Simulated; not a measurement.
# Magnetic state of Sr2CrO4 from several starts, part 2 of 2

Wanted: the moments of Sr2CrO4 and the energy of each order that was tried.

Plane-wave spin-polarised DFT; first run at PBE with U = 3.5 eV on Cr d; each input names its own settings.

So far, largest site moment (μB): step 2 (run 1 (ferro +)) 1.83.

### 3. Run 2 (antiferro q=(0,0,1/2) +−) (continued)

Level of this step: PBE with U = 3.5 eV on Cr d; plane-wave spin-polarised DFT, collinear, default PAW files, self-consistent single point.

Site moment by atom:

```tsv
atom	site moment (μB)
Sr1	0.00
Sr2	0.00
Sr3	0.00
Sr4	0.00
Cr5	1.76
Cr6	-1.76
O7	-0.02
O8	0.02
O9	-0.02
O10	0.02
O11	0.00
O12	0.00
O13	0.00
O14	0.00
```

The run ends antiferromagnetic, with moments up to 1.76 μB, 10.5 meV an atom above the first run in free energy.

### 4. Run 3 (antiferro q=(0,1/2,0) +−)

The density is converged from the given moments; the state reached depends on that start.

To compare like with like, the orbital state of the lowest run so far is carried over.

The cell is doubled to 14 atoms to hold this order.

This run holds the same structure in another cell (b 6.856 → 13.713 Å, c 13.713 → 6.856 Å).

The input, input.yaml:

```yaml
crystal:
  lattice:
    - [-1.8861519754, 1.8861519754, 6.3161875397]
    - [3.7723039508, -3.7723039508, 12.6323750794]
    - [1.8861519754, 1.8861519754, -6.3161875397]
  atoms:
    - { symbol: Sr, position: [0.64628022, 0.32314011, 0.0] }
    - { symbol: Sr, position: [0.64628022, 0.82314011, 0.0] }
    - { symbol: Sr, position: [0.35371978, 0.17685989, 0.0] }
    - { symbol: Sr, position: [0.35371978, 0.67685989, 0.0] }
    - { symbol: Cr, position: [0.0, 0.0, 0.0], spin: 3.0 }
    - { symbol: Cr, position: [0.0, 0.5, 0.0], spin: -3.0 }
    - { symbol: O, position: [0.84368432, 0.42184216, 0.0] }
    - { symbol: O, position: [0.84368432, 0.92184216, 0.0] }
    - { symbol: O, position: [0.15631568, 0.07815784, 0.0] }
    - { symbol: O, position: [0.15631568, 0.57815784, 0.0] }
    - { symbol: O, position: [0.5, 0.0, 0.5] }
    - { symbol: O, position: [0.5, 0.5, 0.5] }
    - { symbol: O, position: [0.0, 0.25, 0.5] }
    - { symbol: O, position: [0.0, 0.75, 0.5] }
magnetization:
  spin_polarized: true
kpoints:
  mp_grid: { grid: [10, 5, 10] }
hamiltonian:
  xc: pbe
  hubbard:
    occupation_matrices:
      a2_more:
        matrix:
          - [0.4073, 0.0, 0.0, 0.0, 0.0]
          - [0.0, 0.8854, 0.0, 0.0, 0.0]
          - [0.0, 0.0, 0.8854, 0.0, 0.0]
          - [0.0, 0.0, 0.0, 0.3701, 0.0]
          - [0.0, 0.0, 0.0, 0.0, 0.7463]
      a2_less:
        matrix:
          - [0.316, 0.0, 0.0, 0.0, 0.0]
          - [0.0, 0.1525, 0.0, 0.0, 0.0]
          - [0.0, 0.0, 0.1525, 0.0, 0.0]
          - [0.0, 0.0, 0.0, 0.3011, 0.0]
          - [0.0, 0.0, 0.0, 0.0, 0.1555]
    sites:
      - { site: 4, l: d, u_eff: 3.5, starting_ns: [{ spin: up, occupation_matrix: a2_more }, { spin: down, occupation_matrix: a2_less }] }
      - { site: 5, l: d, u_eff: 3.5, starting_ns: [{ spin: up, occupation_matrix: a2_less }, { spin: down, occupation_matrix: a2_more }] }
    projectors: ortho-atomic
scf:
  occupations: { method: fermi_dirac, width: 0.1 }
  lower_state_search: "off"
checkpoint:
  write: ground.run
  compress: false
  write_wavefunctions: false
  write_every: 100000
```

On the command line:

```console
$ dft run input.yaml --threads 4 --pin off --max-ram 8192MiB --backend cpu --events-out ev --progress --plain --runs-dir out
```

Numbers of over 12 decimals in the logs are rounded to 6 here.

Log:

```text
[...]
Crystal: 14 atoms, lattice volume = 179.762 Å³
Basis set: ecut = 420 eV, 3521 PW (Γ), FFT grids on a1+a3, a2+2a3, a3
Bands: 75, of which v1, the nominal top of the filled ones, is band 58 counted from 1 (57 counted from 0)
Symmetry: 4 space group operations
[...]
k-points: 141 of 500
[...]
Starting moments: Σ|m| = 6 μB on 2 of 14 sites
[...]
Free energy (F): -25481.007006 eV
[...]
Internal energy: -25480.794232 eV  (E = F + TS)
E sigma→0 (E₀):  -25480.900619 eV
Entropy (-TS):   -0.212774 eV (-15.198 meV/atom)
Fermi energy:    9.995681 eV
[...]
--- Specified on-site occupations, and those of the state reported ---
  electrons in the specified blocks: 8.7442 specified, 8.7671 found
[...]
Occupation matrices written to <dir>
[key lines of the parts left out:]
SCF converged after 26 iterations
Magnetization: 0.0000 μB (58.0000 up, 58.0000 down)
```

Wall time 86 s (4 threads of Arm Neoverse V1, shared host); peak memory 2.7 GiB.

Site moment by atom:

```tsv
atom	site moment (μB)
Sr1	0.00
Sr2	0.00
Sr3	0.00
Sr4	0.00
Cr5	1.82
Cr6	-1.82
O7	0.02
O8	-0.02
O9	-0.02
O10	0.02
O11	-0.14
O12	0.14
O13	0.00
O14	0.00
```

The run ends antiferromagnetic, with moments up to 1.82 μB, 5.10 meV an atom above the first run in free energy.

### 5. Energies of the orders

Lowest of the starts tried; no proof of the ground state. Ranking, by row:

```tsv
typed order	final state	order kept	energy over the lowest (meV an atom)	energy (meV a magnetic atom)	largest moment (μB)	net moment (μB a cell)	atoms
ferro +	ferromagnetic	yes	0	0	1.835	2.001	7
antiferro q=(0,1/2,0) +-	antiferromagnetic	yes	5.103	35.72	1.821	0	14
antiferro q=(0,0,1/2) +-	antiferromagnetic	yes	10.48	73.36	1.759	0	14
```

### 6. Against a Heisenberg model

Couplings from a run on the lowest state (constrained moments), the nearest shells, then any above a tenth of the largest J:

```tsv
pair	distance (Å)	mean J (meV)	range within the shell (meV)
Cr–Cr	3.77	9.84	0
Cr–Cr	5.33	1.02	0
Cr–Cr	6.86	0.0982	0
Cr–Cr	7.54	0.381	0
Cr–Cr	8.44	-0.309	0
Cr–Cr	8.69	0.0141	0
Cr–Cr	10.19	0.00775	0
Cr–Cr	10.67	0.0568	0
```

With E = −Σ J e·e over ordered pairs, summed pair by pair out to 11.51 Å, the orders cost (meV a magnetic atom):

```tsv
typed order	self-consistent	from the couplings
ferro +	0.0	0.0
antiferro q=(0,1/2,0) +-	35.7	45.9
antiferro q=(0,0,1/2) +-	73.4	74.4
```

### 7. Results

| Item | Value |
| --- | --- |
| lowest state found | ferromagnetic (typed ferro +) |
| largest site moment in that state | 1.83 μB |
| net moment a cell in that state | 2 μB |
| next state | antiferromagnetic, 35.7 meV a magnetic atom higher |

What this shows: Of the runs that finished, the ferromagnetic state from the start «ferro +» lies lowest, with moments up to 1.83 μB, 36 meV a magnetic atom below the next, an antiferromagnetic state. The moments on Cr change by no more than 5 % between the orders, so they keep their size. The couplings rank the orders as the self-consistent runs do; the largest miss is 10.2 meV, on an order at 35.7 meV. These are free energies at a smearing of 0.1 eV; extrapolated to zero width the step to the next state is 43.1 meV a magnetic atom.

**Limits.** Only free energies at a smearing of 0.1 eV are compared; with states at the Fermi level the differences shift at zero width. Only 3 distinct end states were reached, which is no proof of the ground state: further patterns and wavevectors are not in the ranking. The cell is a computed entry of a database, at its computed volume; whether it is the phase that this substance takes at low temperature was not checked, so the results belong to this structure alone. This state has no gap, for one spin at least. Whether the real crystal is a metal was not checked: correlation or a distortion that this level or cell lacks can open a gap in such compounds, and a U can create order in a metal.

[Logs and program files are shortened in this print: banners, set-up blocks, solver, clock and traceback lines can be left out without a mark of their own.]

[Logs are printed without paths, hosts, clocks, repeated set-up lines and the standing remarks that a program may print on its own settings, such as how far it seeks lower states.]

[Hosts, paths, dates, database ids (printed as entryN), source tags and the programs' standing remarks are cut or masked in the printed files.]

[Where a cell is said to come from a database of computed structures, the database is the Materials Project.]
